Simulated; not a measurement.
## MgF2 (P4_2/mnm): P_F, q = 0

Wanted: the geometry of P_F at charge 0 in MgF2 (P4_2/mnm), and the states that it brings. We take a cell of 72 host atoms with 1 F taken out and 1 P put in.

Calculated with an electronic-structure code; plane-wave PAW DFT, PBEsol; relaxation and single points of a defect supercell.

## 1. The starting structure

The cell holds 72 atoms: 24 Mg, 47 F and 1 P. Its edges and angles: a = 9.279 Å, b = 9.279 Å, c = 9.191 Å, α = 90.0°, β = 90.0°, γ = 90.0°. It derives from MgF2 (space group P4_2/mnm). Nearest the centre at fractional (0.402, 0.598, 0.500): P28 at 0.00 Å, Mg25 at 1.99 Å, Mg62 at 2.00 Å, Mg68 at 2.00 Å, F48 at 2.58 Å, F29 at 2.82 Å, F15 at 2.82 Å, F35 at 2.82 Å.

Coordinates:

```xyz
72
Lattice="9.2787 0.0000 0.0000 0.0000 9.2787 0.0000 0.0000 0.0000 9.1909" Properties=species:S:1:pos:R:3 pbc="T T T"
Mg    2.3197    2.3197    1.5318
Mg    0.0000    0.0000    0.0000
F     3.2315    3.2315    0.0000
F     3.7276    0.9118    1.5318
F     1.4079    1.4079    0.0000
F     0.9118    3.7276    1.5318
Mg    2.3197    2.3197    4.5955
Mg    0.0000    0.0000    3.0636
F     3.2315    3.2315    3.0636
F     3.7276    0.9118    4.5955
F     1.4079    1.4079    3.0636
F     0.9118    3.7276    4.5955
Mg    2.3197    2.3197    7.6591
Mg    0.0000    0.0000    6.1273
F     3.2315    3.2315    6.1273
F     3.7276    0.9118    7.6591
F     1.4079    1.4079    6.1273
F     0.9118    3.7276    7.6591
Mg    2.3197    6.9591    1.5318
Mg    0.0000    4.6394    0.0000
F     3.2315    7.8709    0.0000
F     3.7276    5.5512    1.5318
F     1.4079    6.0472    0.0000
F     0.9118    8.3669    1.5318
Mg    2.3197    6.9591    4.5955
Mg    0.0000    4.6394    3.0636
F     3.2315    7.8709    3.0636
P     3.7276    5.5512    4.5955
F     1.4079    6.0472    3.0636
F     0.9118    8.3669    4.5955
Mg    2.3197    6.9591    7.6591
Mg    0.0000    4.6394    6.1273
F     3.2315    7.8709    6.1273
F     3.7276    5.5512    7.6591
F     1.4079    6.0472    6.1273
F     0.9118    8.3669    7.6591
Mg    6.9591    2.3197    1.5318
Mg    4.6394    0.0000    0.0000
F     7.8709    3.2315    0.0000
F     8.3669    0.9118    1.5318
F     6.0472    1.4079    0.0000
F     5.5512    3.7276    1.5318
Mg    6.9591    2.3197    4.5955
Mg    4.6394    0.0000    3.0636
F     7.8709    3.2315    3.0636
F     8.3669    0.9118    4.5955
F     6.0472    1.4079    3.0636
F     5.5512    3.7276    4.5955
Mg    6.9591    2.3197    7.6591
Mg    4.6394    0.0000    6.1273
F     7.8709    3.2315    6.1273
F     8.3669    0.9118    7.6591
F     6.0472    1.4079    6.1273
F     5.5512    3.7276    7.6591
Mg    6.9591    6.9591    1.5318
Mg    4.6394    4.6394    0.0000
F     7.8709    7.8709    0.0000
F     8.3669    5.5512    1.5318
F     6.0472    6.0472    0.0000
F     5.5512    8.3669    1.5318
Mg    6.9591    6.9591    4.5955
Mg    4.6394    4.6394    3.0636
F     7.8709    7.8709    3.0636
F     8.3669    5.5512    4.5955
F     6.0472    6.0472    3.0636
F     5.5512    8.3669    4.5955
Mg    6.9591    6.9591    7.6591
Mg    4.6394    4.6394    6.1273
F     7.8709    7.8709    6.1273
F     8.3669    5.5512    7.6591
F     6.0472    6.0472    6.1273
F     5.5512    8.3669    7.6591
```

Known beforehand: the electronic dielectric constant, (2.03, 2.03, 2.06), and the static one, (5.73, 5.73, 4.84), from a response run on this crystal (DFPT, PBEsol) at that run's own cell.

The cell's shortest repeat is 9.2 Å.

Spin is on, and the cell's moment is fixed at 2 μB.

## 2. Relaxing the atoms, PBEsol

Random displacements of about 0.05 Å break the site symmetry at the start, so that the relaxation can reach a distorted minimum if there is one. Forces are taken at one point at (¼, ¼, ¼). The moment is locked at 2 μB to get this spin state; other moments, where tried, are runs of their own.

The input, q0_M2.relax/input.yaml:

```yaml
crystal:
  lattice:
    - [4.63936861, 0.0, 0.0]
    - [0.0, 4.63936861, 0.0]
    - [0.0, 0.0, 3.06364118]
  atoms:
    - { symbol: Mg, position: [0.5, 0.5, 0.5] }
    - { symbol: Mg, position: [0.0, 0.0, 0.0] }
    - { symbol: F, position: [0.69653738, 0.69653738, 0.0] }
    - { symbol: F, position: [0.80346262, 0.19653738, 0.5] }
    - { symbol: F, position: [0.30346262, 0.30346262, 0.0] }
    - { symbol: F, position: [0.19653738, 0.80346262, 0.5] }
  supercell: [2, 2, 3]
  defects: [{ substitution: { at: 27, symbol: P } }]
basis:
  ecutwfc: 420
  xc_grid: 2
hamiltonian:
  xc: pbesol
  pseudopotentials: { kind: paw, paw: { folder: soft_1 }, xc_functional: pbe }
kpoints:
  mp_grid: { grid: [1, 1, 1], shift: [0.25, 0.25, 0.25] }
magnetization:
  spin_polarized: true
  initial_magnetization: 2
  spin_locking: { lock_magnetization: hard }
scf:
  occupations: { method: fixed }
  max_iter: 60
output:
  forces: true
  charged_corrections: { epsilon: [2.03, 2.03, 2.06], static_epsilon: [5.73, 5.73, 4.84] }
relax:
  f_tol: 0.02
  max_steps: 80
  random_displacement: { amplitude: 0.05, seed: 606 }
checkpoint:
  write: "../q0_M2.relax.run"
  compress: false
  write_wavefunctions: true
  write_every: 100000
```

Run with:

```console
$ dft run input.yaml --threads 4 --pin off --max-ram 15073MiB --backend cpu --events-out ev --progress --plain --runs-dir out
```

Numbers of over 12 decimals in the logs are rounded to 6 here.

The log of the run:

```text
[... repeated set-up lines and file paths are left out, and long positions are rounded to six places ...]
Engine: dft, aarch64-unknown-linux-gnu
Pseudopotentials: kind: paw
Pseudopotential: Mg, paw, valence charge 10, recommended cutoff 420 eV (normal), soft_1/Mg.paw
Pseudopotential: F, paw, valence charge 7, recommended cutoff 420 eV (normal), soft_1/F.paw
Pseudopotential: P, paw, valence charge 5, recommended cutoff 420 eV (normal), soft_1/P.paw
Functional definition: PBEsol
  exchange = pbesol_x
  correlation = pbesol_c
Crystal: 72 atoms, lattice volume = 791.292 Å³
Basis set: ecut = 420 eV, 15483 PW (Γ), exchange–correlation on 128×128×128 points (8 copies of the dense FFT grid, shifted against one another)
Bands: 360, of which v1, the nominal top of the filled ones, is band 287 counted from 1 (286 counted from 0)
Symmetry: 1 space group operations
k-points: 1
Non-local potential: Mg, projectors of the file, l = 0: 3, l = 1: 2, l = 2: 1
Non-local potential: F, projectors of the file, l = 0: 2, l = 1: 2, l = 2: 1
Non-local potential: P, projectors of the file, l = 0: 2, l = 1: 2, l = 2: 1
PAW form: soft (Blöchl's): semilocal exchange-correlation on the pseudo side does not see the compensation charge
PAW frozen core: Mg, regenerated for the run's functional, and the local potential with it (the file was generated under x = pbe(κ = 0.804, μ = 0.219515), c = pbe(β = 0.066725))
PAW frozen core: F, regenerated for the run's functional, and the local potential with it (the file was generated under x = pbe(κ = 0.804, μ = 0.219515), c = pbe(β = 0.066725))
PAW frozen core: P, regenerated for the run's functional, and the local potential with it (the file was generated under x = pbe(κ = 0.804, μ = 0.219515), c = pbe(β = 0.066725))
PAW one-centre angular grid: Mg, 110 points (default); XC on 64 Gauss nodes
PAW one-centre angular grid: F, 110 points (default); XC on 64 Gauss nodes
PAW one-centre angular grid: P, 110 points (default); XC on 64 Gauss nodes
Initial density: superposition of atomic densities (chi_scale 0.1, normalization cell, long waves kept (reshape's long-wave potential 0.66 eV rms))
Starting moments: Σ|m| = 2 μB on 72 of 72 sites
Initial wavefunctions: pseudopotential atomic-orbital guess
Functional: x = pbesol(κ = 0.804, μ = 0.123457), c = pbesol(β = 0.046)
SCF iter   1: F=—  HF=-84397.170190 eV  |F-HF|=—  |Δ(HF+E_count)|=         —  Δρ=6.99e-2 (↑6.15e-2 ↓6.99e-2)  dr2=1.43e2  dr2_m=9.28e-1  M=2.000 μB ∫|m|=2.099 μB  β_m=0.30  ethr=3.10e-3  ⟨swp⟩=7.0  Hψ=2177  notcnv=0  defer=134
preconditioner: auto → Resta (q_TF=auto, 2.586 Å⁻¹)  ε∞=3.1  [insulator: Δε(μ)=0.067 eV  Ē_g=17.730 eV  n_scr=250 (ndim 8)  ℏωp=25.8 eV  f_vac=0.002  ε∞_Penn≈3.1]
spin=Collinear: Resta preconditioning applied to the charge; magnetization (m = ρ↑ − ρ↓) channel mixes plain (no charge-response kernel on spin).
SCF iter   2: F=—  HF=-84368.281271 eV  |F-HF|=—  |Δ(HF+E_count)|=    2.89e1  Δρ=3.77e-2 (↑3.45e-2 ↓3.77e-2)  dr2=3.56e1  dr2_m=5.26e-1  M=2.000 μB ∫|m|=2.169 μB  β_m=0.41  ethr=3.10e-3  ⟨swp⟩=3.0  Hψ=1304  notcnv=0  defer=141
SCF iter   3: F=—  HF=-84360.614640 eV  |F-HF|=—  |Δ(HF+E_count)|=    7.67e0  Δρ=1.98e-2 (↑1.68e-2 ↓1.98e-2)  dr2=9.46e0  dr2_m=2.61e-1  M=2.000 μB ∫|m|=2.141 μB  β_m=0.50  ethr=3.10e-3  ⟨swp⟩=2.0  Hψ=1300  notcnv=0  defer=142
SCF iter   4: F=—  HF=-84358.870602 eV  |F-HF|=—  |Δ(HF+E_count)|=    1.74e0  Δρ=1.09e-2 (↑6.49e-3 ↓1.09e-2)  dr2=2.22e0  dr2_m=1.31e-1  M=2.000 μB ∫|m|=2.088 μB  β_m=0.51  ethr=1.65e-3  ⟨swp⟩=2.0  Hψ=1067  notcnv=0  defer=140
SCF iter   5: F=—  HF=-84358.541443 eV  |F-HF|=—  |Δ(HF+E_count)|=   3.29e-1  Δρ=5.89e-3 (↑2.80e-3 ↓5.89e-3)  dr2=4.28e-1  dr2_m=5.48e-2  M=2.000 μB ∫|m|=2.072 μB  β_m=0.62  ethr=3.86e-4  ⟨swp⟩=3.0  Hψ=1108  notcnv=0  defer=142
SCF iter   6: F=—  HF=-84358.547599 eV  |F-HF|=—  |Δ(HF+E_count)|=   6.16e-3  Δρ=2.95e-3 (↑1.29e-3 ↓2.95e-3)  dr2=1.00e-1  dr2_m=1.45e-2  M=2.000 μB ∫|m|=2.068 μB  β_m=0.71  ethr=7.47e-5  ⟨swp⟩=3.0  Hψ=1214  notcnv=0  defer=142
SCF iter   7: F=—  HF=-84358.567727 eV  |F-HF|=—  |Δ(HF+E_count)|=   2.01e-2  Δρ=5.72e-4 (↑5.72e-4 ↓4.97e-4)  dr2=5.46e-3  dr2_m=2.79e-4  M=2.000 μB ∫|m|=2.068 μB  β_m=0.72  ethr=1.75e-5  ⟨swp⟩=3.0  Hψ=1236  notcnv=0  defer=142
SCF iter   8: F=—  HF=-84358.571292 eV  |F-HF|=—  |Δ(HF+E_count)|=   3.57e-3  Δρ=3.16e-4 (↑2.21e-4 ↓3.16e-4)  dr2=1.66e-3  dr2_m=1.01e-4  M=2.000 μB ∫|m|=2.066 μB  β_m=0.76  ethr=9.51e-7  ⟨swp⟩=2.0  Hψ=1058  notcnv=0  defer=142
SCF iter   9: F=—  HF=-84358.571780 eV  |F-HF|=—  |Δ(HF+E_count)|=   4.88e-4  Δρ=1.54e-4 (↑9.90e-5 ↓1.54e-4)  dr2=3.49e-4  dr2_m=2.87e-5  M=2.000 μB ∫|m|=2.065 μB  β_m=0.75  ethr=2.90e-7  ⟨swp⟩=2.0  Hψ=965  notcnv=0  defer=142
SCF iter  10: F=—  HF=-84358.571825 eV  |F-HF|=—  |Δ(HF+E_count)|=   4.46e-5  Δρ=1.24e-4 (↑2.76e-5 ↓1.24e-4)  dr2=1.22e-4  dr2_m=3.01e-5  M=2.000 μB ∫|m|=2.065 μB  β_m=0.88  ethr=6.08e-8  ⟨swp⟩=2.5  Hψ=1077  notcnv=0  defer=142
SCF iter  11: F=—  HF=-84358.571862 eV  |F-HF|=—  |Δ(HF+E_count)|=   3.72e-5  Δρ=1.34e-4 (↑2.90e-5 ↓1.34e-4)  dr2=1.51e-4  dr2_m=3.05e-5  M=2.000 μB ∫|m|=2.065 μB  β_m=0.94  ethr=2.12e-8  ⟨swp⟩=2.5  Hψ=1198  notcnv=0  defer=142
SCF iter  12: F=—  HF=-84358.571871 eV  |F-HF|=—  |Δ(HF+E_count)|=   9.48e-6  Δρ=1.10e-4 (↑2.24e-5 ↓1.10e-4)  dr2=9.77e-5  dr2_m=2.19e-5  M=2.000 μB ∫|m|=2.065 μB  β_m=0.97  ethr=2.12e-8  ⟨swp⟩=2.5  Hψ=1166  notcnv=0  defer=142
SCF iter  13: F=—  HF=-84358.571900 eV  |F-HF|=—  |Δ(HF+E_count)|=   2.88e-5  Δρ=9.45e-5 (↑1.45e-5 ↓9.45e-5)  dr2=7.31e-5  dr2_m=1.58e-5  M=2.000 μB ∫|m|=2.065 μB  β_m=0.39  ethr=1.70e-8  ⟨swp⟩=3.5  Hψ=1283  notcnv=0  defer=142
SCF iter  14: F=—  HF=-84358.571926 eV  |F-HF|=—  |Δ(HF+E_count)|=   2.61e-5  Δρ=5.17e-5 (↑1.61e-5 ↓5.17e-5)  dr2=2.18e-5  dr2_m=4.62e-6  M=2.000 μB ∫|m|=2.065 μB  β_m=0.72  ethr=1.27e-8  ⟨swp⟩=3.5  Hψ=1586  notcnv=0  defer=142
SCF iter  15: F=—  HF=-84358.571943 eV  |F-HF|=—  |Δ(HF+E_count)|=   1.74e-5  Δρ=2.33e-5 (↑8.94e-6 ↓2.33e-5)  dr2=6.09e-6  dr2_m=6.57e-7  M=2.000 μB ∫|m|=2.066 μB  β_m=0.86  ethr=1.74e-9  ⟨swp⟩=6.5  Hψ=2882  notcnv=0
SCF iter  16: F=-84358.571943 eV  HF=-84358.571945 eV  |F-HF|=1.14e-6  |Δ(HF+E_count)|=   1.08e-6  Δρ=1.21e-5 (↑8.48e-6 ↓1.21e-5)  dr2=1.98e-6  dr2_m=1.06e-7  M=2.000 μB ∫|m|=2.066 μB  ethr=1.06e-9  ⟨swp⟩=4.5  Hψ=2414  notcnv=0
SCF 1 converged in 16 iterations: F = -84358.571943 eV  dr2 = 1.98e-6
  greatest PAW one-centre occupation: 1.000 electrons in one spin orbital (limit 2), on the Mg atom at site 67 (counted from 0), in its partial waves of l = 1
relax step   1: F+E_penalty+E_count = -84358.57194344 eV  Δ(F+E_penalty+E_count) = +0.000e0 eV  max|allowed force component| = 5.606e0 eV/Å  Δτ_max = 0.0000 Å  (16 SCF iters, dr2 threshold 1.00e-5 eV, accepted)
[... the SCF cycles and remarks between the steps are left out from here to the last step ...]
relax step   2: F+E_penalty+E_count = -84361.47327947 eV  Δ(F+E_penalty+E_count) = -2.901e0 eV  max|allowed force component| = 2.405e0 eV/Å  Δτ_max = 0.1978 Å  (10 SCF iters, dr2 threshold 1.00e-4 eV, accepted)
relax step   3: F+E_penalty+E_count = -84362.68732412 eV  Δ(F+E_penalty+E_count) = -1.214e0 eV  max|allowed force component| = 9.878e-1 eV/Å  Δτ_max = 0.2000 Å  (6 SCF iters, dr2 threshold 1.00e-4 eV, accepted)
relax step   4: F+E_penalty+E_count = -84363.14458640 eV  Δ(F+E_penalty+E_count) = -4.573e-1 eV  max|allowed force component| = 2.504e-1 eV/Å  Δτ_max = 0.2000 Å  (7 SCF iters, dr2 threshold 1.00e-4 eV, accepted)
relax step   5: F+E_penalty+E_count = -84363.17280135 eV  Δ(F+E_penalty+E_count) = -2.821e-2 eV  max|allowed force component| = 1.151e-1 eV/Å  Δτ_max = 0.0484 Å  (7 SCF iters, dr2 threshold 4.03e-6 eV, accepted)
relax step   6: F+E_penalty+E_count = -84363.17938736 eV  Δ(F+E_penalty+E_count) = -6.586e-3 eV  max|allowed force component| = 1.732e-2 eV/Å  Δτ_max = 0.0179 Å  (7 SCF iters, dr2 threshold 8.51e-7 eV, accepted)
iter 1 solved again at ethr=1.33e-11 eV; its pass at ethr=3.10e-3 eV (dr2=7.63e-8 eV) is discarded
SCF iter   1: F=—  HF=-84363.179387 eV  |F-HF|=—  |Δ(HF+E_count)|=         —  Δρ=2.17e-6 (↑2.08e-6 ↓2.17e-6)  dr2=7.72e-8  dr2_m=7.13e-10  M=2.000 μB ∫|m|=2.050 μB  β_m=0.30  ethr=1.33e-11  ⟨swp⟩=1.0  Hψ=1748  notcnv=0  defer=141
SCF iter   2: F=-84363.179387 eV  HF=-84363.179387 eV  |F-HF|=7.06e-9  |Δ(HF+E_count)|=   1.92e-8  Δρ=8.01e-7 (↑7.13e-7 ↓8.01e-7)  dr2=1.05e-8  dr2_m=3.93e-10  M=2.000 μB ∫|m|=2.050 μB  ethr=1.33e-11  ⟨swp⟩=3.0  Hψ=1676  notcnv=0
SCF 7 converged in 2 iterations: F = -84363.179387 eV  dr2 = 1.05e-8
relax step   7: F+E_penalty+E_count = -84363.17938740 eV  Δ(F+E_penalty+E_count) = -4.011e-8 eV  max|allowed force component| = 1.733e-2 eV/Å  Δτ_max = 0.0000 Å  (2 SCF iters, accepted)
NSCF: frozen V_eff on 1 k-points
the band table was solved once a step of the walk had ended and its energy, with any forces and stress, was formed, with the checks that follow a solve (3022 applications of the Hamiltonian). They found nothing against the state; [...]
SCF converged after 2 iterations
Magnetization: 2.0000 μB (288.0000 up, 286.0000 down)
Absolute magnetization: 2.0489 μB (∫|ρ↑−ρ↓|, with the PAW one-centre terms)
Spin contamination: 0.0048 ħ² per cell (⟨S²⟩ above its minimum at these occupations)
Per-site moments (μB) at R_I (Å): [(0.000188129, 0.818355), (3.646024060560495e-6, 0.807856), (0.00028073, 0.819004), [... 69 left out ...]
Free energy (F): -84363.179387 eV
Harris-Foulkes:  -84363.179387 eV  (|F-HF|=7.06e-9)
Internal energy: -84363.179387 eV  (E = F + TS)
E sigma→0 (E₀):  -84363.179387 eV
Fermi energy:    5.833589 (↑ 5.743022, ↓ 5.833589) eV
--- Per-component energies (eV) ---
  E_band       = -9759.549175
  E_kinetic    = 11129.688878
  E_local      = -66349.803365  (includes V_loc(G=0)·N_el)
  E_nonlocal   = 8836.179556
  E_hartree    = 23299.156601
  E_xc         = -4307.093346
  E_vxc        = -5531.437519  (∫ρ·V_xc dr)
  E_paw        = -16818.245461  (= ΣΔE_a)
  E_vpaw       = -4442.515083  (= ΣTr[D̂ρ^β])
  E_aug_tail   = 0.029278  (compensation charges beyond the density's cutoff)
  E_ewald      = -40156.545126
  E_core_change = 3.453597  (= ΣΔE_core)
  E_smearing   = -0.000000  (= −TS)
  E_closure    = 0.000000  (closes the sum)
  Σ components = -84363.179387   (vs F -84363.179387, Δ=0.00e0)
--- Forces (eV/Å), atoms counted from 1 ---
  atom   1  Mg     0.00159439    -0.00188814     0.00011895
  atom   2  Mg     0.00472473    -0.00171099     0.00595770
  [... 12 atoms left out ...]
  atom  15  F     -0.00252424    -0.00804208     0.00728304
  [... 9 atoms left out ...]
  atom  25  Mg    -0.01245464     0.01733351    -0.00757764
  [... 2 atoms left out ...]
  atom  28  P      0.00250508    -0.00185419     0.00188938
  atom  29  F     -0.00232054    -0.00005492     0.00134155
  [... 3 atoms left out ...]
  atom  33  F     -0.00262154    -0.00572220    -0.00401428
  [... 1 atom left out ...]
  atom  35  F      0.00218392     0.00152297    -0.00247127
  [... 12 atoms left out ...]
  atom  48  F      0.00636563    -0.00795478    -0.00318376
  [... 13 atoms left out ...]
  atom  62  Mg    -0.00668304     0.00399593     0.00615334
  [... 5 atoms left out ...]
  atom  68  Mg    -0.00596203     0.00232653    -0.00636504
  [... 2 atoms left out ...]
  atom  71  F      0.00731891     0.00363698     0.00441451
  [... 1 atom left out ...]
  max |Σ_I F_I| component: 1.71e-5 eV/Å
--- Band table (eV) ---
  k-point 0 ↑: bands = ["-68.1676", "-68.1659", "-68.1045", "-68.0986", [... 352 left out ...] "17.9110", "17.9663", "17.9988", "18.0639"]
  k-point 0 ↓: bands = ["-68.1676", "-68.1659", "-68.1045", "-68.0985", [... 352 left out ...] "17.9376", "17.9863", "18.0390", "18.0968"]
--- Relaxed structure (7 steps of the walk, 7 accepted, 0 SCFs on fresh bases) ---
  F+E_penalty+E_count = -84363.17938740 eV   max|allowed force component| = 1.733e-2 eV/Å
  atoms:
    - { symbol: Mg, position: [0.250945, 0.248254, 0.165033] }
    - { symbol: Mg, position: [0.002111, -0.002479, -0.000496] }
    [... 12 atoms left out ...]
    - { symbol: F, position: [0.358868, 0.337134, 0.670309] }
    [... 9 atoms left out ...]
    - { symbol: Mg, position: [0.216008, 0.783628, 0.499897] }
    [... 2 atoms left out ...]
    - { symbol: P, position: [0.389002, 0.609714, 0.499149] }
    - { symbol: F, position: [0.130823, 0.668669, 0.327881] }
    [... 3 atoms left out ...]
    - { symbol: F, position: [0.331112, 0.868776, 0.671334] }
    [... 1 atom left out ...]
    - { symbol: F, position: [0.130685, 0.668670, 0.671439] }
    [... 12 atoms left out ...]
    - { symbol: F, position: [0.612938, 0.387102, 0.499727] }
    [... 13 atoms left out ...]
    - { symbol: Mg, position: [0.525597, 0.474163, 0.322997] }
    [... 5 atoms left out ...]
    - { symbol: Mg, position: [0.525346, 0.474465, 0.676056] }
    [... 2 atoms left out ...]
    - { symbol: F, position: [0.662402, 0.640980, 0.670247] }
    [... 1 atom left out ...]
```

It took 3.7 min on 4 threads of Arm Neoverse V1, shared host; peak memory 3.2 GiB; 15 min of CPU time.

Step by step:

```tsv
step	energy less that of the first step (eV)	largest force component (eV/Å)
1	0.0000	5.6059
2	-2.9013	2.4055
3	-4.1154	0.9878
4	-4.5726	0.2504
5	-4.6009	0.1151
6	-4.6074	0.0173
7	-4.6074	0.0173
```

The atoms that moved most (Å, from the sites as typed, ahead of the random displacement, the mean shift of all atoms taken out):

```tsv
atom	dx	dy	dz	length
Mg25	-0.316	0.316	0.004	0.447
Mg62	0.237	-0.236	-0.090	0.346
Mg68	0.234	-0.233	0.091	0.343
F30	-0.187	0.189	0.000	0.266
F35	-0.196	0.161	0.048	0.258
F29	-0.195	0.161	-0.046	0.257
F33	-0.160	0.194	0.047	0.256
F27	-0.159	0.193	-0.045	0.254
```

The largest force component ends at 0.0173 eV/Å, within the tolerance of 0.02 eV/Å. The energy fell by 4.61 eV, counted from the randomly displaced start.

Neighbours of P28 at the end:

```tsv
atom	distance (Å)
Mg25	2.276
Mg62	2.410
Mg68	2.412
F29	2.918
F27	2.921
F35	2.924
F33	2.928
F48	2.930
```

(Continued in part 2 of 2.)

[Logs are printed without paths, hosts, clocks, repeated set-up lines and the standing remarks that a program may print on its own settings, such as how far it seeks lower states.]

[Hosts, paths, dates, database ids (printed as entryN), source tags and the programs' standing remarks are cut or masked in the printed files.]

[A defect's name tells the site on which it was built; relaxed atoms can leave that site.]

[For some hosts the program warned that the k-mesh of the response run may be too coarse for force constants and the static dielectric constant; such warnings are not shown here.]
